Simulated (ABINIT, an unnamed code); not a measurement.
# Excitons of PbF2 (Fluorocronite): kernels and approximations, part 2 of 2

Wanted: excitons and ε₂ of PbF2 (Fluorocronite), with cost.

ABINIT 10.8.3 and the unnamed code; LDA and many-body steps on it, plane waves. Known limits of the many-body steps: not at the basis limit; exchange with frozen shells missing; no spin-orbit coupling; coarse k mesh; bindings not settled in the k mesh.

So far. Step 8 (Dielectric constant by perturbation theory): The field response gives a mean ε∞ of 3.40, which the model screening below takes as its input. Step 10 (Empty states on the mesh, 6×6×6 mesh, 29 bands): On this mesh the gap is 4.295 eV.

The database entry behind the starting cell differs from later determinations by our own check (0.1 to 0.3 % short, probably kX units), so it need not match the best structure at ambient conditions.

**12. Empty states on the mesh, 8×8×8 mesh, 29 bands**

This step: DFT, LDA, plane waves, norm-conserving pseudopotentials.

File run.abi:

```
acell 3*1.0 Angstrom
rprim 
  -0.000000000000 2.963660000000 2.963660000000
  2.963660000000 0.000000000000 2.963660000000
  2.963660000000 2.963660000000 -0.000000000000
ntypat 2
znucl 82 9
natom 3
typat 1 2 2
xred 
  0.000000000000 0.000000000000 0.000000000000
  0.250000000000 0.250000000000 0.250000000000
  0.750000000000 0.750000000000 0.750000000000
pp_dirpath "pseudos"
pseudos "Pb.upf, F.upf"
ecut 36
ngkpt 8 8 8
nshiftk 1
shiftk 0.11 0.21 0.31
kptopt 3
chksymbreak 0
iscf -2
irdden 1
istwfk *1
nband 29
nbdbuf 4
tolwfr 1e-09
nstep 60
prtvol 0
indata_prefix "in"
outdata_prefix "out"
tmpdata_prefix "tmp"
```

The run is started by

```sh
$ OMP_NUM_THREADS=1 mpirun -n 4 abinit run.abi > log
```

Numbers from this step:

```yaml
gap: 4.278 eV
k_of_the_valence_top: -0.2362, 0.2763, -0.4612
k_of_the_conduction_bottom: 0.0138, -0.4737, -0.4612
least_direct_gap: 4.443 eV
k_points_computed: 512
lowest_point_of_the_top_converged_band_above_the_valence_top: 17.48 eV
```

On this mesh the gap is 4.278 eV.

**13. Denser, shifted k mesh (8×8×8)**

This step: Bethe-Salpeter equation on LDA with a scissors shift, plane waves, norm-conserving pseudopotentials.

run.abi, as its differences from that of step 12:

```diff
@@ -21,10 +21,23 @@
 chksymbreak 0
-iscf -2
+istwfk *1
+occopt 1
+irdwfk 1
+optdriver 99
+bs_calctype 1
+mbpt_sciss 2.123 eV
+bs_loband 12
+nband 18
+bs_exchange_term 1
+bs_coulomb_term 21
+bs_coupling 0
+bs_algorithm 2
+bs_freq_mesh 0 13 0.1 eV
+zcut 0.15 eV
+ecuteps 3
+ecutwfn 18
+inclvkb 2
+mdf_epsinf 3.4
 irdden 1
-istwfk *1
-nband 29
-nbdbuf 4
-tolwfr 1e-09
-nstep 60
-prtvol 0
+bs_haydock_niter 300
+bs_haydock_tol -0.02 0
 indata_prefix "in"
```

Elapsed: 27 min, on 4 MPI ranks; peak memory 4.6 GiB; 1.8 h of CPU time.

This step gave:

| Property | Result |
| --- | --- |
| direct gap of the transition levels | 6.566 eV |
| transitions in the window | 6144 |
| Coulomb term of one mesh cell | 0.4031 eV |

**14. Screening cutoff above the file's**

run.abi, as its differences from that of step 13:

```diff
@@ -16,6 +16,6 @@
 ecut 36
-ngkpt 8 8 8
+ngkpt 4 4 4
 nshiftk 1
-shiftk 0.11 0.21 0.31
-kptopt 3
+shiftk 0 0 0
+kptopt 1
 chksymbreak 0
@@ -27,17 +27,14 @@
 mbpt_sciss 2.123 eV
-bs_loband 12
-nband 18
+bs_loband 11
+nband 16
 bs_exchange_term 1
-bs_coulomb_term 21
+bs_coulomb_term 11
 bs_coupling 0
-bs_algorithm 2
-bs_freq_mesh 0 13 0.1 eV
+bs_algorithm 1
+bs_freq_mesh 0 10 0.1 eV
 zcut 0.15 eV
-ecuteps 3
+ecuteps 13.2
 ecutwfn 18
 inclvkb 2
-mdf_epsinf 3.4
-irdden 1
-bs_haydock_niter 300
-bs_haydock_tol -0.02 0
+irdscr 1
 indata_prefix "in"
```

It took 17 s on 4 MPI ranks; peak memory 0.36 GiB.

The run ended normally, though the input holds a fault or crude settings.

The fault put into this input: screening cutoff above the file's.

**15. The runs together**

Times are wall times on 4 MPI ranks of Arm Neoverse N1, shared host, good to a factor of about two.

```csv
run,mesh,transitions,broadening (eV),direct gap (eV),lowest state (eV),binding (eV),mesh cell's term (eV),tallest peak (eV),height,time
excitons,4×4×4,1792,0.15,6.548,5.714,0.834,0.837,9.00,6.44,3.2 min
triplet (no exchange term),4×4×4,1152,0.15,6.548,5.611,0.937,0.837,-,-,75 s
beyond Tamm-Dancoff,4×4×4,1152,0.15,6.548,5.720,0.828,0.837,9.00,6.64,3.6 min
model screening,4×4×4,1792,0.15,6.548,-,-,0.806,9.00,6.51,2.5 min
"denser, shifted k mesh (6×6×6)",6×6×6,6048,0.15,6.580,-,-,0.538,6.10,11.2,24 min
"denser, shifted k mesh (8×8×8)",8×8×8,6144,0.15,6.566,-,-,0.403,6.20,10.3,27 min
```

**16. Results**

| Item | Value |
| --- | --- |
| excitons | lowest state 5.714 eV (not settled in the k mesh) |
| triplet (no exchange term) | lowest state 5.611 eV (not settled in the k mesh) |
| beyond Tamm-Dancoff | lowest state 5.720 eV (not settled in the k mesh) |
| model screening | tallest peak 9.0 eV |
| denser, shifted k mesh (6×6×6) | tallest peak 6.1 eV |
| denser, shifted k mesh (8×8×8) | tallest peak 6.2 eV |

On the 4×4×4 mesh the lowest exciton lies at 5.714 eV, 0.834 eV below the direct gap; one cell of the mesh carries a screened Coulomb term of 0.84 eV, so this binding is not shown settled. Triplet (no exchange term), against «excitons (4×4×4)»: the lowest state moves by −0.102 eV (keys changed: bs_loband, nband, bs_exchange_term and bs_freq_mesh). Triplets are dark. Beyond Tamm-Dancoff, against «excitons (4×4×4)»: the lowest state moves by +0.006 eV (keys changed: bs_loband, nband, bs_coupling and bs_freq_mesh). Model screening, against «excitons (4×4×4)»: the tallest peak stays (keys changed: bs_coulomb_term, bs_algorithm, irdscr, mdf_epsinf, irdden, bs_haydock_niter and bs_haydock_tol). Denser, shifted k mesh (6×6×6), against «model screening (4×4×4)»: the tallest peak goes from 9.00 eV to 6.10 eV (keys changed: ngkpt, shiftk, kptopt and ecuteps). Denser, shifted k mesh (8×8×8), against «denser, shifted k mesh (6×6×6)»: the tallest peak goes from 6.10 eV to 6.20 eV (keys changed: ngkpt, bs_loband and the band window). For «beyond Tamm-Dancoff» the program prints the energy to 0.01 eV alone, so further digits and smaller shifts mean nothing. A rigid shift treats all transitions alike. In the G0W0 table the openings from the upper filled bands to the empty bands at the same k run from +2.14 to +2.58 eV (median +2.37), where the shift is +2.12 eV, so peaks stand off by such differences. Lines within a few meV of each other can be one level split by numerical noise, or distinct levels. Screening is static and electronic alone, and only transitions inside the band window count. The 4×4×4 mesh is coarse for this cell, which bears on the long-range parts of exchange and screening. Where an edge is built on 6p states of lead, bismuth or thallium, scalar-relativistic gaps usually stand too wide, by a few tenths to over one eV. The norm-conserving file of at least one element keeps a d shell over frozen s and p shells of the same row. Exchange with those shells is missing from the self-energy, an error of 0.3 to 0.9 eV in cases checked, whose sign depends on which edge lies on those atoms. The many-body steps are scalar-relativistic: spin-orbit coupling is not in them.

[Paths, hosts, dates, memory and timing lines, banners, echoed tables and standing remarks are left out of the program output.]

[Logs are printed without paths, hosts, clocks, repeated set-up lines and the standing remarks that a program may print on its own settings, such as how far it seeks lower states.]

[Runs of the session that timed out or met a known fault of the program may be left out.]

[Hosts, paths, dates, database ids (printed as entryN), source tags and the programs' standing remarks are cut or masked in the printed files.]

[G0W0 gaps are taken among the corrected bands and points alone; a level outside them can change the order at an edge.]

[Where the unnamed code stands beside ABINIT at settings called matched, ABINIT's density can come from a denser mesh and the files from another edition; pairs whose starting gaps differed by over 0.03 eV were left out, so agreement reads better than it is.]
